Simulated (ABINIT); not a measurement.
## A GW chain in ABINIT: Ca2Sn (Fm-3m)

Wanted: ground state, empty states, screening and self-energy for Ca2Sn (Fm-3m).

Main program and level: ABINIT 10.8.3; PBEsol and many-body steps on it, plane waves.

## 1. Starting point

Symmetry: Fm-3m, No. 225, cubic system. The conventional cell has a = 7.561 Å, b = 7.561 Å, c = 7.561 Å, α = 90.00°, β = 90.00°, γ = 90.00°. Ca has 4 Sn at 3.27 Å nearest. Nearest to Sn lie 8 Ca at 3.27 Å. Farther neighbours are not listed.

Coordinates:

```cif
data_structure
_symmetry_space_group_name_H-M 'Fm-3m'
_symmetry_Int_Tables_number 225
_cell_length_a 7.5611
_cell_length_b 7.5611
_cell_length_c 7.5611
_cell_angle_alpha 90.000
_cell_angle_beta 90.000
_cell_angle_gamma 90.000
_cell_volume 432.26
loop_
_atom_site_label
_atom_site_type_symbol
_atom_site_symmetry_multiplicity
_atom_site_Wyckoff_symbol
_atom_site_fract_x
_atom_site_fract_y
_atom_site_fract_z
_atom_site_occupancy
Ca1 Ca 8 c 0.25000 0.25000 0.75000 1
Sn1 Sn 4 a 0.00000 0.00000 0.00000 1
```

The cell and positions are those that the Materials Project relaxed with its own functionals (PBE, PBE+U or r2SCAN), kept fixed.

## 2. Ground state

This step: ABINIT 10.8.3; DFT, PBEsol, plane waves, norm-conserving pseudopotentials.

The ground-state density comes first.

Input file run.abi:

```
acell 3*1.0 Angstrom
rprim 
  0.000000000000 3.780530860000 3.780530860000
  3.780530860000 0.000000000000 3.780530860000
  3.780530860000 3.780530860000 0.000000000000
ntypat 2
znucl 20 50
natom 3
typat 1 1 2
xred 
  0.750000000000 0.750000000000 0.750000000000
  0.250000000000 0.250000000000 0.250000000000
  0.000000000000 0.000000000000 0.000000000000
pp_dirpath "pseudos"
pseudos "Ca.upf, Sn.upf"
ecut 32
ngkpt 6 6 6
nshiftk 1
shiftk 0 0 0
kptopt 1
chksymbreak 0
nband 22
occopt 1
tolvrs 1e-10
nstep 60
prtwf 0
optforces 0
optstress 0
indata_prefix "in"
outdata_prefix "out"
tmpdata_prefix "tmp"
```

Command:

```sh
OMP_NUM_THREADS=1 mpirun -n 4 abinit run.abi > log
```

Numbers of over 12 decimals in the logs are rounded to 6 here.

Output:

```text
.Version 10.8.3 of ABINIT. v10.8.2 released Aug 2026.

 Symmetries : space group Fm -3 m (#225); Bravais cF (face-center cubic)
================================================================================
 Values of the parameters that define the memory need of the present run
     intxc =       0    ionmov =       0      iscf =       7    lmnmax =       6
     lnmax =       6     mgfft =      54  mpssoang =       3    mqgrid =    3001
     natom =       3  nloc_mem =       1    nspden =       1   nspinor =       1
    nsppol =       1      nsym =      48    n1xccc =    2501    ntypat =       2
    occopt =       1   xclevel =       2
-    mband =          22        mffmem =           1         mkmem =           4
       mpw =        6315          nfft =      157464          nkpt =          16
================================================================================
  Rough estimation (10% accuracy) of disk space for files :
================================================================================

--------------------------------------------------------------------------------
------------- Echo of variables that govern the present computation ------------
--------------------------------------------------------------------------------
 -outvars: echo values of preprocessed input variables --------
            acell      1.8897261259E+00  1.8897261259E+00  1.8897261259E+00 Bohr

      chksymbreak           0
             ecut      3.20000000E+01 Hartree
-          fftalg         312

              ixc     -116133
              kpt      0.00000000E+00  0.00000000E+00  0.00000000E+00
                       1.66666667E-01  0.00000000E+00  0.00000000E+00
                       3.33333333E-01  0.00000000E+00  0.00000000E+00
                       5.00000000E-01  0.00000000E+00  0.00000000E+00
                       1.66666667E-01  1.66666667E-01  0.00000000E+00
                       3.33333333E-01  1.66666667E-01  0.00000000E+00
                       5.00000000E-01  1.66666667E-01  0.00000000E+00
                      -3.33333333E-01  1.66666667E-01  0.00000000E+00
                      -1.66666667E-01  1.66666667E-01  0.00000000E+00
   [... 5 further rows ...]
                      -3.33333333E-01  3.33333333E-01  1.66666667E-01
                      -3.33333333E-01  5.00000000E-01  1.66666667E-01
         kptrlatt        6    0    0      0    6    0      0    0    6
          kptrlen      6.06202751E+01
P           mkmem           4
            natom           3
            nband          22
            ngfft          54      54      54
             nkpt          16
            nstep          60
             nsym          48
           ntypat           2
              occ      2.000000  2.000000  2.000000  2.000000  2.000000  2.000000
                       2.000000  2.000000  2.000000  2.000000  2.000000  2.000000
                       2.000000  2.000000  2.000000  2.000000  2.000000  0.000000
                       0.000000  0.000000  0.000000  0.000000
        optforces           0
        optstress           0
            prtwf           0
            rprim      0.0000000000E+00  3.7805308600E+00  3.7805308600E+00
[...]
spgroup         225

           tolvrs      1.00000000E-10

             xred      7.5000000000E-01  7.5000000000E-01  7.5000000000E-01
[...]
znucl       20.00000   50.00000

================================================================================

 chkinp: Checking input parameters for consistency.

================================================================================
== DATASET  1 ==================================================================
-   mpi_nproc: 4, omp_nthreads: 1 (-1 if OMP is not activated)

--- !DatasetInfo
iteration_state: {dtset: 1, }
dimensions: {natom: 3, nkpt: 16, mband: 22, nsppol: 1, nspinor: 1, nspden: 1, mpw: 6315, }
cutoff_energies: {ecut:  32.0, pawecutdg:  -1.0, }
electrons: {nelect:   3.40000000E+01, charge:   0.00000000E+00, occopt:   1.00000000E+00, tsmear:   1.00000000E-02, }

 Real(R)+Recip(G) space primitive vectors, cartesian coordinates (Bohr,Bohr^-1):
 R(1)=  0.0000000  7.1441679  7.1441679  G(1)= -0.0699872  0.0699872  0.0699872
 R(2)=  7.1441679  0.0000000  7.1441679  G(2)=  0.0699872 -0.0699872  0.0699872
 R(3)=  7.1441679  7.1441679  0.0000000  G(3)=  0.0699872  0.0699872 -0.0699872
 Unit cell volume ucvol=  7.2926431E+02 bohr^3
 Angles (23,13,12)=  6.00000000E+01  6.00000000E+01  6.00000000E+01 degrees

 getcut: wavevector=  0.0000  0.0000  0.0000  ngfft=  54  54  54
         ecut(hartree)=     32.000   => boxcut(ratio)=   2.09960

--- Pseudopotential description ------------------------------------------------
- Ca Generated using ONCVPSP code by D. R. Hamann
- 20.00000  10.00000  180301                  znucl, zion, pspdat
12 -116133 2 -1 1746                          pspcod,pspxc,lmax,lloc,mmax
     nproj     2     2     2
  pspatm : epsatm=   12.46101000
         --- l  ekb(1:nproj) -->
[...]
pspatm: atomic psp has been read  and splines computed

- Sn Generated using ONCVPSP code by D. R. Hamann
- 50.00000  14.00000  180301                  znucl, zion, pspdat
12 -116133 2 -1 1628                          pspcod,pspxc,lmax,lloc,mmax
     nproj     2     2     2
  pspatm : epsatm=   32.44585810
         --- l  ekb(1:nproj) -->
[...]
pspatm: atomic psp has been read  and splines computed

   1.95050786E+03                                ecore*ucvol(ha*bohr**3)
--------------------------------------------------------------------------------

_setup2: Arith. and geom. avg. npw (full set) are    6303.394    6303.384

================================================================================

--- !BeginCycle
iteration_state: {dtset: 1, }
solver: {iscf: 7, nstep: 60, nline: 4, wfoptalg: 0, }
tolerances: {tolvrs: 1.00E-10, }

     iter   Etot(hartree)      deltaE(h)  residm     vres2
 ETOT  1  -155.39743252547    -1.554E+02 4.407E-01 4.341E+01
 ETOT  2  -155.97780519262    -5.804E-01 1.827E-02 6.928E+01
 ETOT  3  -155.98367962830    -5.874E-03 3.956E-03 1.709E+01
 ETOT  4  -155.98508641943    -1.407E-03 2.056E-03 1.522E+00
 ETOT  5  -155.98522720413    -1.408E-04 1.021E-03 1.878E-01
 ETOT  6  -155.98524287723    -1.567E-05 8.114E-04 1.863E-02
 ETOT  7  -155.98524529331    -2.416E-06 4.607E-04 3.998E-04
 ETOT  8  -155.98524543263    -1.393E-07 3.772E-04 3.355E-05
 ETOT  9  -155.98524545091    -1.828E-08 2.796E-04 7.694E-07
 ETOT 10  -155.98524545314    -2.231E-09 1.757E-04 6.837E-08
 ETOT 11  -155.98524545348    -3.334E-10 1.628E-04 4.604E-08
 ETOT 12  -155.98524545353    -5.082E-11 1.293E-04 2.535E-08
 ETOT 13  -155.98524545355    -2.069E-11 1.123E-04 2.148E-10
 ETOT 14  -155.98524545354     5.798E-12 9.694E-05 3.759E-10
 ETOT 15  -155.98524545353     7.105E-12 8.779E-05 4.048E-11

 At SCF step   15       vres2   =  4.05E-11 < tolvrs=  1.00E-10 =>converged.

--- !ResultsGS
iteration_state: {dtset: 1, }
comment   : Summary of ground state results
lattice_vectors:
- [  0.0000000,   7.1441679,   7.1441679, ]
- [  7.1441679,   0.0000000,   7.1441679, ]
- [  7.1441679,   7.1441679,   0.0000000, ]
lattice_lengths: [  10.10338,   10.10338,   10.10338, ]
lattice_angles: [ 60.000,  60.000,  60.000, ] # degrees, (23, 13, 12)
lattice_volume:   7.2926431E+02
convergence: {deltae:  7.105E-12, res2:  4.048E-11, residm:  8.779E-05, diffor:  0.000E+00, }
etotal    :  -1.55985245E+02
entropy   :   0.00000000E+00
fermie    :   1.26466150E-01
cartesian_stress_tensor: null
pressure_GPa: null
xred      :
- [  7.5000E-01,   7.5000E-01,   7.5000E-01, Ca]
- [  2.5000E-01,   2.5000E-01,   2.5000E-01, Ca]
- [  0.0000E+00,   0.0000E+00,   0.0000E+00, Sn]
cartesian_forces: null
force_length_stats: {min: null, max: null, mean: null, }

 Integrated electronic density in atomic spheres:
 ------------------------------------------------
 Atom  Sphere_radius  Integrated_density
[...]
2        2.00000          7.57381583
    3        2.00000         10.54883298
================================================================================

 ----iterations are completed or convergence reached----

 Mean square residual over all n,k,spin=   15.288E-07; max=  87.786E-06
 reduced coordinates (array xred) for    3 atoms
       0.750000000000      0.750000000000      0.750000000000
       0.250000000000      0.250000000000      0.250000000000
       0.000000000000      0.000000000000      0.000000000000
 rms dE/dt=  0.0000E+00; max dE/dt=  0.0000E+00; dE/dt below (all hartree)
    1       0.000000000000      0.000000000000      0.000000000000
    2       0.000000000000      0.000000000000      0.000000000000
    3       0.000000000000      0.000000000000      0.000000000000

 cartesian coordinates (angstrom) at end:
    1      5.670796     5.670796     5.670796
    2      1.890265     1.890265     1.890265
    3      0.000000     0.000000     0.000000
 length scales=  1.889726125908  1.889726125908  1.889726125908 bohr
              =  1.000000000000  1.000000000000  1.000000000000 angstroms
 prteigrs : about to open file out_EIG
 Fermi (or HOMO) energy (hartree) =   0.12647   Average Vxc (hartree)=  -0.31244
 Eigenvalues (hartree) for nkpt=  16  k points:
 kpt#   1, nband= 22, wtk=  0.00463, kpt=  0.0000  0.0000  0.0000 (reduced coord)
  -1.37215   -1.37133   -0.67827   -0.67827   -0.67827   -0.67488   -0.67488   -0.67488
  -0.59313   -0.59313   -0.59313   -0.59268   -0.59268   -0.11435    0.11888    0.11888
   0.11888    0.18613    0.19585    0.19585    0.28973    0.28974
 prteigrs : prtvol=0 or 1, do not print more k-points.

--- !EnergyTerms
iteration_state     : {dtset: 1, }
comment             : Components of total free energy in Hartree
kinetic             :  7.31805042443801E+01
hartree             :  4.26826136243712E+01
xc                  : -3.63086904926910E+01
Ewald energy        : -8.68763207904169E+01
psp_core            :  2.67462403830987E+00
local_psp           : -1.35704971063378E+02
non_local_psp       : -1.56330050141098E+01
total_energy        : -1.55985245453535E+02
total_energy_eV     : -4.24457476271028E+03
band_energy         : -1.91221219501331E+01

== END DATASET(S) ==============================================================
================================================================================

 -outvars: echo values of variables after computation  --------
           etotal     -1.5598524545E+02
            nband          22
             nkpt          16
          spgroup         225
 [... the other variables as echoed above ...]

 Calculation completed.
```

Wall time 29 s (4 MPI ranks of Arm Neoverse V2, shared host); peak memory 0.41 GiB.

This step gave:

| Item | Value |
| --- | --- |
| total energy | -4244.5748 eV |
| gap | 0.6313 eV |
| k of the valence top | 0.5, 0, 0 |
| k of the conduction bottom | 0.5, 0.5, 0 |
| least direct gap | 0.6953 eV |

The gap is indirect, with the least direct gap 0.06 eV higher.

## 3. Empty states on the mesh, 2×2×2 mesh, 96 bands

The sums over transitions need many empty states on a uniform mesh; this step solves for them.

run.abi, as its differences from that of step 2:

```diff
@@ -16,3 +16,3 @@
 ecut 32
-ngkpt 6 6 6
+ngkpt 2 2 2
 nshiftk 1
@@ -21,9 +21,10 @@
 chksymbreak 0
-nband 22
-occopt 1
-tolvrs 1e-10
+iscf -2
+irdden 1
+istwfk *1
+nband 96
+nbdbuf 8
+tolwfr 1e-09
 nstep 60
-prtwf 0
-optforces 0
-optstress 0
+prtvol 0
 indata_prefix "in"
```

Output:

```text
.Version 10.8.3 of ABINIT. v10.8.2 released Aug 2026.

 Symmetries : space group Fm -3 m (#225); Bravais cF (face-center cubic)
[... echo of the input left out ...]
== DATASET  1 ==================================================================
-   mpi_nproc: 4, omp_nthreads: 1 (-1 if OMP is not activated)
-    --> not optimal distribution: autoparal keyword recommended in input file <--

--- !DatasetInfo
iteration_state: {dtset: 1, }
dimensions: {natom: 3, nkpt: 3, mband: 96, nsppol: 1, nspinor: 1, nspden: 1, mpw: 6346, }
cutoff_energies: {ecut:  32.0, pawecutdg:  -1.0, }
electrons: {nelect:   3.40000000E+01, charge:   0.00000000E+00, occopt:   1.00000000E+00, tsmear:   1.00000000E-02, }

 Real(R)+Recip(G) space primitive vectors, cartesian coordinates (Bohr,Bohr^-1):
 R(1)=  0.0000000  7.1441679  7.1441679  G(1)= -0.0699872  0.0699872  0.0699872
 R(2)=  7.1441679  0.0000000  7.1441679  G(2)=  0.0699872 -0.0699872  0.0699872
 R(3)=  7.1441679  7.1441679  0.0000000  G(3)=  0.0699872  0.0699872 -0.0699872
 Unit cell volume ucvol=  7.2926431E+02 bohr^3
 Angles (23,13,12)=  6.00000000E+01  6.00000000E+01  6.00000000E+01 degrees

 getcut: wavevector=  0.0000  0.0000  0.0000  ngfft=  54  54  54
         ecut(hartree)=     32.000   => boxcut(ratio)=   2.09960

--- Pseudopotential description ------------------------------------------------
- Ca Generated using ONCVPSP code by D. R. Hamann
- 20.00000  10.00000  180301                  znucl, zion, pspdat
12 -116133 2 -1 1746                          pspcod,pspxc,lmax,lloc,mmax
     nproj     2     2     2
  pspatm : epsatm=   12.46101000
         --- l  ekb(1:nproj) -->
             0   10.054847    0.973777
             1    2.998958    0.458102
             2   -3.447298   -1.091650
 pspatm: atomic psp has been read  and splines computed

- Sn Generated using ONCVPSP code by D. R. Hamann
- 50.00000  14.00000  180301                  znucl, zion, pspdat
12 -116133 2 -1 1628                          pspcod,pspxc,lmax,lloc,mmax
     nproj     2     2     2
  pspatm : epsatm=   32.44585810
         --- l  ekb(1:nproj) -->
[...]
pspatm: atomic psp has been read  and splines computed

--------------------------------------------------------------------------------

================================================================================
 prteigrs : about to open file out_EIG
 Non-SCF case, kpt    1 (  0.00000  0.00000  0.00000), residuals and eigenvalues=
  3.15E-10  7.92E-10  3.28E-10  3.73E-10  9.19E-10  2.43E-10  3.70E-10  8.68E-10
  1.22E-10  1.61E-10  1.31E-10  1.83E-10  1.85E-10  5.58E-10  2.57E-10  2.89E-10
  6.60E-10  3.05E-10  1.85E-10  6.89E-10  1.58E-10  3.74E-10  6.32E-10  2.38E-10
[...]
-1.3721E+00 -1.3713E+00 -6.7827E-01 -6.7827E-01 -6.7827E-01 -6.7488E-01
 -6.7488E-01 -6.7488E-01 -5.9313E-01 -5.9313E-01 -5.9313E-01 -5.9268E-01
 -5.9268E-01 -1.1435E-01  1.1888E-01  1.1888E-01  1.1888E-01  1.8613E-01
[...]
1.4613E+00  1.5288E+00  1.5288E+00  1.5288E+00  1.5568E+00  1.5568E+00
  1.6065E+00  1.6065E+00  1.6065E+00  1.6242E+00  1.6991E+00  1.7017E+00
 prteigrs : prtvol=0 or 1, do not print more k-points.

--- !ResultsGS
iteration_state: {dtset: 1, }
comment   : Summary of ground state results
lattice_vectors:
- [  0.0000000,   7.1441679,   7.1441679, ]
- [  7.1441679,   0.0000000,   7.1441679, ]
- [  7.1441679,   7.1441679,   0.0000000, ]
lattice_lengths: [  10.10338,   10.10338,   10.10338, ]
lattice_angles: [ 60.000,  60.000,  60.000, ] # degrees, (23, 13, 12)
lattice_volume:   7.2926431E+02
convergence: {deltae:  0.000E+00, res2:  0.000E+00, residm:  9.948E-10, diffor:  0.000E+00, }
etotal    :  -1.55985245E+02
entropy   :   0.00000000E+00
fermie    :   1.26466150E-01
cartesian_stress_tensor: null
pressure_GPa: null
xred      :
- [  7.5000E-01,   7.5000E-01,   7.5000E-01, Ca]
- [  2.5000E-01,   2.5000E-01,   2.5000E-01, Ca]
- [  0.0000E+00,   0.0000E+00,   0.0000E+00, Sn]
cartesian_forces: null
force_length_stats: {min: null, max: null, mean: null, }

 Integrated electronic density in atomic spheres:
 ------------------------------------------------
 Atom  Sphere_radius  Integrated_density
[...]
================================================================================

 ----iterations are completed or convergence reached----

 Mean square residual over all n,k,spin=   46.258E-11; max=  99.478E-11
 reduced coordinates (array xred) for    3 atoms
[...]
0.250000000000      0.250000000000      0.250000000000
       0.000000000000      0.000000000000      0.000000000000

 cartesian coordinates (angstrom) at end:
    1      5.670796     5.670796     5.670796
    2      1.890265     1.890265     1.890265
    3      0.000000     0.000000     0.000000
 length scales=  1.889726125908  1.889726125908  1.889726125908 bohr
              =  1.000000000000  1.000000000000  1.000000000000 angstroms
 prteigrs : about to open file out_EIG
 Eigenvalues (hartree) for nkpt=   3  k points:
 kpt#   1, nband= 96, wtk=  0.12500, kpt=  0.0000  0.0000  0.0000 (reduced coord)
[...]
1.31769    1.39923    1.46134    1.46134    1.46134    1.52883    1.52883    1.52883
   1.55681    1.55681    1.60652    1.60652    1.60652    1.62421    1.69912    1.70172
 prteigrs : prtvol=0 or 1, do not print more k-points.

== END DATASET(S) ==============================================================
================================================================================

 -outvars: echo values of variables after computation  --------
            nband          96
             nkpt           3
          spgroup         225
 [... the other variables as echoed above ...]

 Calculation completed.
```

It took 18 s on 4 MPI ranks; peak memory 0.33 GiB; 71 s of CPU time.

This step gave:

- gap: 0.6313 eV
- k of the valence top: 0.5, 0, 0
- k of the conduction bottom: 0.5, 0.5, 0
- least direct gap: 0.6953 eV
- k points computed: 3
- lowest point of the top converged band, above the valence top: 36.25 eV

On this mesh the gap is 0.631 eV.

[end of part 1 of 2]

[Paths, hosts, dates, memory and timing lines, banners, echoed tables and standing remarks are left out of the program output.]

[Logs are printed without paths, hosts, clocks, repeated set-up lines and the standing remarks that a program may print on its own settings, such as how far it seeks lower states.]

[Runs of the session that timed out or met a known fault of the program may be left out.]

[Hosts, paths, dates, database ids (printed as entryN), source tags and the programs' standing remarks are cut or masked in the printed files.]

[G0W0 gaps are taken among the corrected bands and points alone; a level outside them can change the order at an edge.]

[Where the unnamed code stands beside ABINIT at settings called matched, ABINIT's density can come from a denser mesh and the files from another edition; pairs whose starting gaps differed by over 0.03 eV were left out, so agreement reads better than it is.]
